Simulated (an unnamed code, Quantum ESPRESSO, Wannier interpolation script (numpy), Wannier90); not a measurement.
# AlFe3: Hall conductivities by two programs, part 2 of 2

The same cell of AlFe3 goes through two programs. Which numbers are robust?

unnamed code, and Quantum ESPRESSO with Wannier90; PBE, plane waves, spinors with spin–orbit coupling; Wannier interpolation.

So far, Hall vector (S/cm): step 4 (Berry-phase sums) -345.

**7. The interface to Wannier90**

Level of this step: PBE plane-wave DFT on spinors with spin-orbit coupling, PseudoDojo norm-conserving fully relativistic potentials; Wannier functions (Quantum ESPRESSO).

Overlaps between neighbouring points give spreads and the position operator; the spin matrices serve the spin current.

The input, pw2wan.in:

```
&inputpp
  outdir = './tmp', prefix = 'w', seedname = 'w'
  write_mmn = .true., write_amn = .true., write_spn = .true., spn_formatted = .true.
/
```

Launch:

```
> OMP_NUM_THREADS=1 mpirun -n 8 pw2wannier90.x -in pw2wan.in > pw2wannier90.out
```

What it wrote:

```text
[excerpt: banner, timings and solver notes left out]
[banner, memory and clock lines left out]
     Reading nscf_save data
     ./tmp/w.save/
     IMPORTANT: XC functional enforced from input :
     Exchange-correlation= PBE
                           (   1   4   3   4   0   0   0)
     Any further DFT definition will be discarded
     Please, verify this is what you really want
     Reading collected, re-writing distributed wavefunctions
      Spin CASE ( non-collinear )
  Wannier mode is: standalone
  -----------------
  *** Reading nnkp
  -----------------
[...]
0.000000    0.000000    0.000000  1  1  1    1.000000
[... cut ...]
  *** Compute  A projections
  Number of local k points =       64
  AMN calculated
  ---------------
  *** Compute  M
  ---------------
  Number of local k points =       64
  MMN calculated
  ------------------
  *** Compute  Spin
  ------------------
  Number of local k points =       64
  SPIN calculated
  *** Orbital terms are not computed
  *** SHC terms are not computed
  ----------------
  *** Write bands
  ----------------
  *** Plot info is not printed
  *** Parity info is not printed
  ------------
  *** Stop pp
  ------------
     Internal routines:
     Internal routines:
```

**8. Wannier90**

Wannier90 first disentangles the subspace, then fixes the gauge.

The input, w.win:

```
num_wann = 62
num_bands = 126
exclude_bands = 1-24
dis_win_max = 59.04
dis_froz_max = 18.84
dis_num_iter = 200
dis_conv_tol = 1e-7
dis_mix_ratio = 0.8
num_iter = 200
conv_tol = 1e-6
conv_window = 4
num_print_cycles = 50
guiding_centres = true
spinors = true
spn_formatted = true
write_u_matrices = true
begin projections
f=0.000000,0.000000,0.000000:s;p
f=0.500000,0.500000,0.500000:s;p;d
f=0.250000,0.250000,0.250000:s;p;d
f=0.750000,0.750000,0.750000:s;p;d
end projections
begin unit_cell_cart
ang
 0.00000000 2.88714215 2.88714215
 2.88714215 0.00000000 2.88714215
 2.88714215 2.88714215 0.00000000
end unit_cell_cart
begin atoms_frac
Al 0.00000000 0.00000000 0.00000000
Fe 0.50000000 0.50000000 0.50000000
Fe 0.25000000 0.25000000 0.25000000
Fe 0.75000000 0.75000000 0.75000000
end atoms_frac
mp_grid = 4 4 4
begin kpoints
 0.0000000000 0.0000000000 0.0000000000
 0.0000000000 0.0000000000 0.2500000000
 0.0000000000 0.0000000000 0.5000000000
 ... (the rest of the uniform mesh)
end kpoints
```

Launch:

```
> OMP_NUM_THREADS=1 mpirun -n 8 wannier90.x w > wannier90.out
```

What it wrote:

```text
[excerpt: banners, tables of k-points and intermediate centres left out]
                                    SYSTEM
                                    ------
                              Lattice Vectors (Ang)
                    a_1     0.000000   2.887142   2.887142
                    a_2     2.887142   0.000000   2.887142
                    a_3     2.887142   2.887142   0.000000
                   Unit Cell Volume:      48.13207  (Ang^3)
                        Reciprocal-Space Vectors (Ang^-1)
                    b_1    -1.088132   1.088132   1.088132
[...]
 All done: wannier90 exiting
```

This step gave:

```
gauge-invariant spread : 38.80 Å²
diagonal spread        : 8.62e-4 Å²
off-diagonal spread    : 9.269 Å²
total spread           : 48.07 Å²
```

Interpolated by postw90 (geninterp) along a path through the zone, the model misses the run's bands near the Fermi energy by 10 meV r.m.s. (87 meV at most).

**9. Sums over the zone**

The same sums are made on Wannier90's model.

A script takes Wannier90's subspace and gauge as they are, with no iterations of its own, and reads the exact spin matrices. Pairs of states closer than 0.02 eV are damped in the spin and orbital sums (the key broadening serves the optics alone). Meshes are rounded to multiples of the Wannier mesh, and the results are averaged over the point group, which imposes its zeros and equalities. Vectors are given as (σ_yz, σ_zx, σ_xy). The axis is that of the majority spin, which the programs print as a positive magnetization (up less down electrons); the magnetic moment of electrons points against their spin, so papers that count along it give the other sign.

The input, berry.in:

```
seed = w
model = wannier90
reduce_mesh = true
fermi_energy = 15.84453
temperature = 300
threads = 8
electrons = 27
moments = -0.056 -0.056 -0.056  1.425 1.425 1.425  1.238 1.238 1.238  1.238 1.238 1.238
meshes = 20 20 20  40 40 40  64 64 64
outer_window = 6.01 59.04
frozen_window = 6.01 18.84
broadening = 0.1
plane = -0.5 -0.5 -0.0  1 0 0  0 1 0
plane_points = 61
node_window = 0.2
node_mesh = 10
```

Launch:

```
> python berry.py berry.in
```

What it wrote:

```text
Wannier interpolation of Berry-phase quantities

 bands 126, functions 62, k-points 64 (4 4 4), neighbours 8
 states in the outer window: 113 to 124; frozen: 32 to 38
 subspace: Omega_I = 38.8013 A^2 [...]; least singular value of the projections 2.63e-01; [...]; share on the trial orbitals 0.9751
 total spread 48.0713 A^2
   n      centre (A)                     spread (A^2)
   1   -0.2048   -0.3177   -0.3363     1.0171
   2   -0.2622   -0.1841   -0.3934     1.0167
   3   -0.1550   -0.1280    0.4643     1.0163
   4   -0.2056   -0.1730    0.4304     1.0168
   5    0.5044   -0.0293   -0.0260     1.0155
   6    0.4818   -0.1554   -0.0318     1.0159
[...]
sums are averaged over 12 operations of the point group (6 with time reversal)
 Fermi level of the model for 27 electrons at 300 K: 15.8158 eV (-29 meV from the typed one)
 model ready after 23 s

 anomalous Hall conductivity at the Fermi level (S/cm)
   mesh            T = 0: yz          zx          xy    |  T: yz          zx          xy       seconds   points summed
   20   20   20        -26.0       -26.0       -26.0  |      -297.9      -297.9      -297.9      23.7      8000
   40   40   40       -309.2      -309.2      -309.2  |      -328.5      -328.5      -328.5      22.1      7424
   64   64   64       -342.7      -342.7      -342.7  |      -314.1      -314.1      -314.1      72.7     26688
 mesh 20 20 20: spin Hall z:xy x:yz y:zx       9.2       9.2       9.2; orbital    1832.8    1832.8    1832.8; Nernst  -1.966  -1.966  -1.966
 mesh 40 40 40: spin Hall z:xy x:yz y:zx      15.7      15.7      15.7; orbital    1825.8    1825.8    1825.8; Nernst  -1.883  -1.883  -1.883
 mesh 64 64 64: spin Hall z:xy x:yz y:zx       6.2       6.2       6.2; orbital    1830.0    1830.0    1830.0; Nernst  -1.810  -1.810  -1.810
 largest part removed by the averaging on the shifted mesh 20 20 20 (noise of model and mesh): ahc 59, shc 30, ohc 21

 at the Fermi level, T = 300 K: states below 27.000, density of states 4.114 /eV a cell
 anomalous Nernst conductivity yz zx xy (A/(m K)):    -1.810    -1.810    -1.810
 plasma energies xx yy zz (eV):    4.598    4.598    4.598
 spin moment of the model (muB):    3.704    3.704    3.704
 orbital moment about the atoms (muB):   0.1373   0.1373   0.1373
 spin Hall conductivity ((hbar/e) S/cm); rows current, columns field
   x         0.0      -73.3       73.3
           122.5      -18.4        6.2
          -122.5       -6.2       18.4
   y        18.4     -122.5       -6.2
            73.3        0.0      -73.3
             6.2      122.5      -18.4
   z       -18.4        6.2      122.5
            -6.2       18.4     -122.5
           -73.3       73.3        0.0
 orbital (atom-centred) Hall conductivity ((hbar/e) S/cm); rows current, columns field
   x         0.0        1.1       -1.1
            11.4       -7.0     1830.0
           -11.4    -1830.0        7.0
   y         7.0      -11.4    -1830.0
            -1.1        0.0        1.1
          1830.0       11.4       -7.0
   z        -7.0     1830.0       11.4
         -1830.0        7.0      -11.4
             1.1       -1.1        0.0
[...]
curvature map on 61 x 61 points: largest |Omega| x y z (A^2)     1048.5     1035.8      256.1

 touching points of neighbouring bands within 0.2 eV: 40 found (60 s; the search isn't exhaustive)
    k (fractional)              lower band  E-EF (eV)  Chern number
  -0.3841   0.0143   0.0080       28       0.110 line or unresolved
   0.4787   0.1159  -0.4618       27      -0.133 line or unresolved
   0.4981   0.4447   0.0818       27      -0.075 line or unresolved
   0.0895  -0.4950   0.4531       27      -0.086 line or unresolved
   0.4355  -0.0137   0.1981       27      -0.048 line or unresolved
   0.0134  -0.4172   0.0104       28       0.038 line or unresolved
  -0.0088   0.4389   0.2054       27      -0.048 line or unresolved
  -0.0174   0.2008   0.4338       27      -0.044 line or unresolved
   0.1971  -0.0167   0.4338       27      -0.046 line or unresolved
   0.2071   0.4369  -0.0101       27      -0.040 line or unresolved
  -0.2547   0.0215   0.3394       26      -0.196 line or unresolved
   0.0160  -0.2506   0.3388       26      -0.197 line or unresolved
   0.4463  -0.0645  -0.4717       29      -0.038 line or unresolved
   0.3306   0.0103  -0.2691       26      -0.193 line or unresolved
   0.0134   0.3326  -0.2664       26      -0.194 line or unresolved
  -0.3073   0.1936   0.3958       29       0.187 line or unresolved
   0.4349   0.1962  -0.0101       27      -0.041 line or unresolved
  -0.4654   0.4539  -0.0622       29      -0.035 line or unresolved
  -0.0630   0.4497  -0.4672       29      -0.037 line or unresolved
  -0.0609  -0.4659   0.4542       29      -0.033 line or unresolved
  -0.2751   0.3273   0.0112       26      -0.194 line or unresolved
   0.3983   0.4837  -0.0651       29      -0.040 line or unresolved
   0.4839  -0.0656   0.3991       29      -0.039 line or unresolved
   0.3241  -0.2792   0.0071       26      -0.194 line or unresolved
  -0.4478   0.4352   0.4337       28      -0.064       +1
   0.4338   0.4330  -0.4492       28      -0.063       +1
   0.4359  -0.4468   0.4355       28      -0.066       +1
  -0.0050  -0.4288  -0.4793       29       0.020 line or unresolved
  -0.4273  -0.4774  -0.0036       29       0.021 line or unresolved
  -0.4755  -0.0015  -0.4272       29       0.023 line or unresolved
   0.2523  -0.3084  -0.1235       27      -0.113 line or unresolved
  -0.1400  -0.3383  -0.3380       26       0.182 line or unresolved
  -0.1241  -0.3017   0.2530       27      -0.105 line or unresolved
  -0.3033  -0.1182   0.2568       27      -0.113 line or unresolved
  -0.1109   0.2613  -0.3090       27      -0.130 line or unresolved
   0.2542  -0.1241  -0.2925       27      -0.091 line or unresolved
  -0.1984  -0.4356   0.0097       27      -0.042 line or unresolved
  -0.3937   0.3185   0.3005       27      -0.169 line or unresolved
   0.3103   0.3137  -0.3944       27      -0.169 line or unresolved
  -0.4349  -0.2053   0.0140       27      -0.039 line or unresolved

 done after 236 s
```

It took 3.9 min on 8 threads; peak memory 0.94 GiB; 19 min of CPU time.

Counting electrons on the dense mesh moves the Fermi energy by -29 meV from the typed one; the mesh and smearing of the self-consistent run and the miss of the model all enter. All sums of the script use the moved value.

The model follows the run's bands within 1.5 eV of the Fermi energy to 10 meV r.m.s. and 87 meV at worst, inside the 50 and 400 meV that were set as limits.

On the meshes from coarse to fine the Hall conductivity along the spin axis at 300 K reads -516, -569 and -544 S/cm. The last step changes it by about 5 %.

**10. Side by side**

Potentials: norm-conserving in the unnamed code, norm-conserving in Quantum ESPRESSO (the same PseudoDojo files). Cutoffs 980 and 1047.6 eV, self-consistent meshes 6×6×6 and 6×6×6, smearing 0.05 and 0.05 eV.

```csv
quantity,unnamed code,Quantum ESPRESSO
Hall conductivity along the spin axis (S/cm),-598,-544
Nernst conductivity along the spin axis (A/(m K)),-3.8,-3.14
"miss along the path near the Fermi energy, r.m.s. (eV)",0.01267,0.0102
```

The runs together, line yz. The anomalous Hall conductivity, yz by shift of the Fermi energy, zero at the neutral filling:

```csv
shift of the Fermi energy (eV),unnamed code (S/cm),Quantum ESPRESSO (S/cm)
-1.50,-251,-320
-1.40,-176,-252
-1.30,188,140
-1.20,-61,-38.5
-1.10,-279,-202
-1.00,-22,26.6
-0.90,-37.5,-59.7
-0.80,-238,-384
-0.65,-681,-720
-0.55,-856,-866
-0.45,-526,-530
-0.35,-483,-495
-0.25,-225,-212
-0.15,-350,-328
-0.05,-475,-424
0.00,-345,-314
0.05,-179,-178
0.15,-37.2,-38
0.25,-23.3,-25.4
0.35,-22.9,-10.8
0.45,-40.5,-33.4
0.55,-103,-89.6
0.65,-65,-54.5
0.80,-10.7,0.1
0.90,-17.8,-18.8
1.00,-45,-46.8
1.10,-81.1,-69.4
1.20,-139,-103
1.30,-173,-63.6
1.40,-187,-58.3
1.50,-132,-287
```

**11. Size in conductance quanta**

The volume an atom is 12.03 Å³, and its cube root, d = 2.29 Å, serves as a length scale. One conductance quantum over that length gives (e²/h)/d = 3.874×10⁻⁵ S / 2.29×10⁻⁸ cm = 1692 S/cm. The computed -544 S/cm is -0.32 of that. For a sample with a resistivity of 50 μΩ cm (σ = 2×10⁴ S/cm, a value assumed for the example) the Hall angle would be -544/20000 = -2.7 %.

**12. What came out**

| Property | Result |
| --- | --- |
| Hall conductivity along the spin axis, the unnamed code | -598 S/cm |
| Hall conductivity along the spin axis, Quantum ESPRESSO | -544 S/cm |

The Hall conductivities, -598 and -544, differ by 9.0 % of the larger. A shift of the Fermi energy by ±0.1 eV moves the largest component of the unnamed-code model between -475 and -79.8 S/cm, so doping, disorder or another functional can change it much. Leaving out the off-diagonal position elements (the tight-binding limit) moves the Hall vector by 0.10 %. The Nernst value follows the slope of the Hall curve: the Mott formula on that slope gives -3.8 A/(m K) against -3.8 from the full integral. Over the scan the two curves (yz) lie furthest apart at a shift of 1.35 eV (-249 against -82.7), which is 19 % of the larger curve's peak. Both models are summed by one script on like meshes, so this tests the states and the Wannier functions, not the sum. The spin operators differ too: projected for the unnamed code, exact for Quantum ESPRESSO. postw90, at 0 K, on coarse meshes and at the typed Fermi energy (+29 meV from the one used above), gives a Hall vector of (-274, -253, -270) S/cm on 20×20×20; sums at 0 K on such meshes scatter, so these are rough checks. The self-consistent runs give net moments of 6.42 and 6.41 μB a cell. No headline spin Hall value is taken, since the listed components don't have their spin along these moments. Only the intrinsic part is computed; wherever there are carriers, scattering adds side-jump and skew parts of either sign. The typed magnetic state was kept; it was not shown to be the lowest, and a real sample may order otherwise. The cell comes from a database of computed structures and need not be a phase that has been made.

[Logs and program files are shortened in this print: banners, set-up blocks, solver, clock and traceback lines can be left out without a mark of their own.]

[Logs are printed without paths, hosts, clocks, repeated set-up lines and the standing remarks that a program may print on its own settings, such as how far it seeks lower states.]

[Hosts, paths, dates, database ids (printed as entryN), source tags and the programs' standing remarks are cut or masked in the printed files.]

[Where a cell is said to come from a database of computed structures, the database is the Materials Project.]

[Lattice constants of own cells that a recipe calls measured were typed without a cited source.]

[This study's Quantum ESPRESSO runs used version 7.5.]
